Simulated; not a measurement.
# Calculated records

### NdCuSi: spectral function in the small cell's zone

It takes space group P6_3/mmc (No. 194, hexagonal). The conventional cell has a = 4.210 Å, b = 4.210 Å, c = 7.822 Å, α = 90.00°, β = 90.00°, γ = 120.00°. Nearest to Nd lie 6 Cu at 3.12 Å and 6 Si at 3.12 Å. Nearest to Cu lie 3 Si at 2.43 Å and 6 Nd at 3.12 Å. Nearest to Si lie 3 Cu at 2.43 Å and 6 Nd at 3.12 Å. Farther neighbours are not listed.

```
Nd Cu Si
1.0
     4.21000    0.00000    0.00000
    -2.10500    3.64597    0.00000
     0.00000    0.00000    7.82200
Nd Cu Si
2 2 2
Direct
  0.00000 0.00000 0.50000
  0.00000 0.00000 0.00000
  0.66667 0.33333 0.75000
  0.33333 0.66667 0.25000
  0.66667 0.33333 0.25000
  0.33333 0.66667 0.75000
```

| Property | Result |
| --- | --- |
| method | DFT, LDA+U, plane-wave PAW, default files, scalar-relativistic |
| program | unnamed code |
| settings | cutoff 420 eV, 12×12×6 k-mesh, Fermi-Dirac occupations, smearing width 0.05 eV, collinear spin, photon energies (21.2, 150, 1486.7, 5950, 9251.7) eV, gaussian fwhm 0.15 eV, lorentzian fwhm at zero 0.1 eV, lorentzian slope 0.05 eV per eV, sample temperature 300 K, light unpolarised, analyser angle 54.7 deg from the beam (unpolarised) or the polarisation (linear), emission gaussian fwhm 0.5 eV, DOS k mesh 12×12×6, DOS method tetrahedron, spectral half width 0.1 eV, supercell matrix ([1, 0, 0], [0, 1, 0], [0, 0, 2]), primitive lattice ([4.21, 0.0, 0.0], [-2.105, 3.645967, 0.0], [0.0, 0.0, 3.911]) Å, paw, starting moments 3 3 0.6 0.6 0 0 μB |
| cost | 1 run, 2.5 min in all on 4 threads of Intel Xeon Platinum 8488C (Sapphire Rapids), shared host (the runs of this entry) |
| notes | In doubt: a part-filled 4f shell, where there is one, can sit in one of many states, so energies may not be the lowest and differences between runs may mislead; derivatives with an open 4f shell can jump between states, which bears on forces and vibrations. The run is spin-polarised, with a total moment of 6.16 μB a cell (absolute 6.35). The program’s warnings: filled band counts differ across k points, given moment on shells and moment headroom below auto. Band theory can’t give the multiplets or the screened and unscreened peaks that open f shells show in photoemission, so the f part is a rough guide. Spin–orbit coupling is left out, which matters for the heavy atoms here. |
| least gap of the main run, on its meshes and path | under 0.05 eV or none |
| weight of the stored levels near the edges (6 eV each way at most) held by levels of under half a state | 22 %, in 8.1 levels a point |
| strongest listed peak within 13 eV of the zero, at 1486.7 eV | 3.1 eV binding, mostly Cu 3d |
| strongest listed peak within 13 eV of the zero, at 21.2 eV | 3.1 eV binding, mostly Cu 3d |
| Nd 4f centre of the filled part | -4.93 eV (3.1 states an atom) |

In NdCuSi, 29 % of the unfolded weight of the stored levels near the edges (6 eV each way at most) lies in levels of weight 0.8 or more, which follow one band of the small cell, and 22 % in levels under 0.5 (counting the strongest levels, 40 or so a point); close or degenerate levels can share a band's weight without a visible splitting, and the cell has no clear gap on its mesh. At 21.2 eV the valence spectrum has its highest listed peaks within 10.8 eV at 0.7 eV (Nd 5d), 3.1 eV (Cu 3d) and 5.0 eV (Nd 4f).

[Logs are printed without paths, hosts, clocks, repeated set-up lines and the standing remarks that a program may print on its own settings, such as how far it seeks lower states.]

[Hosts, paths, dates, database ids (printed as entryN), source tags and the programs' standing remarks are cut or masked in the printed files.]

[Maps of the electrostatic potential energy from the program leave out the sawtooth potential of an applied field or a dipole correction, so their vacuum need not be flat; work functions include it.]
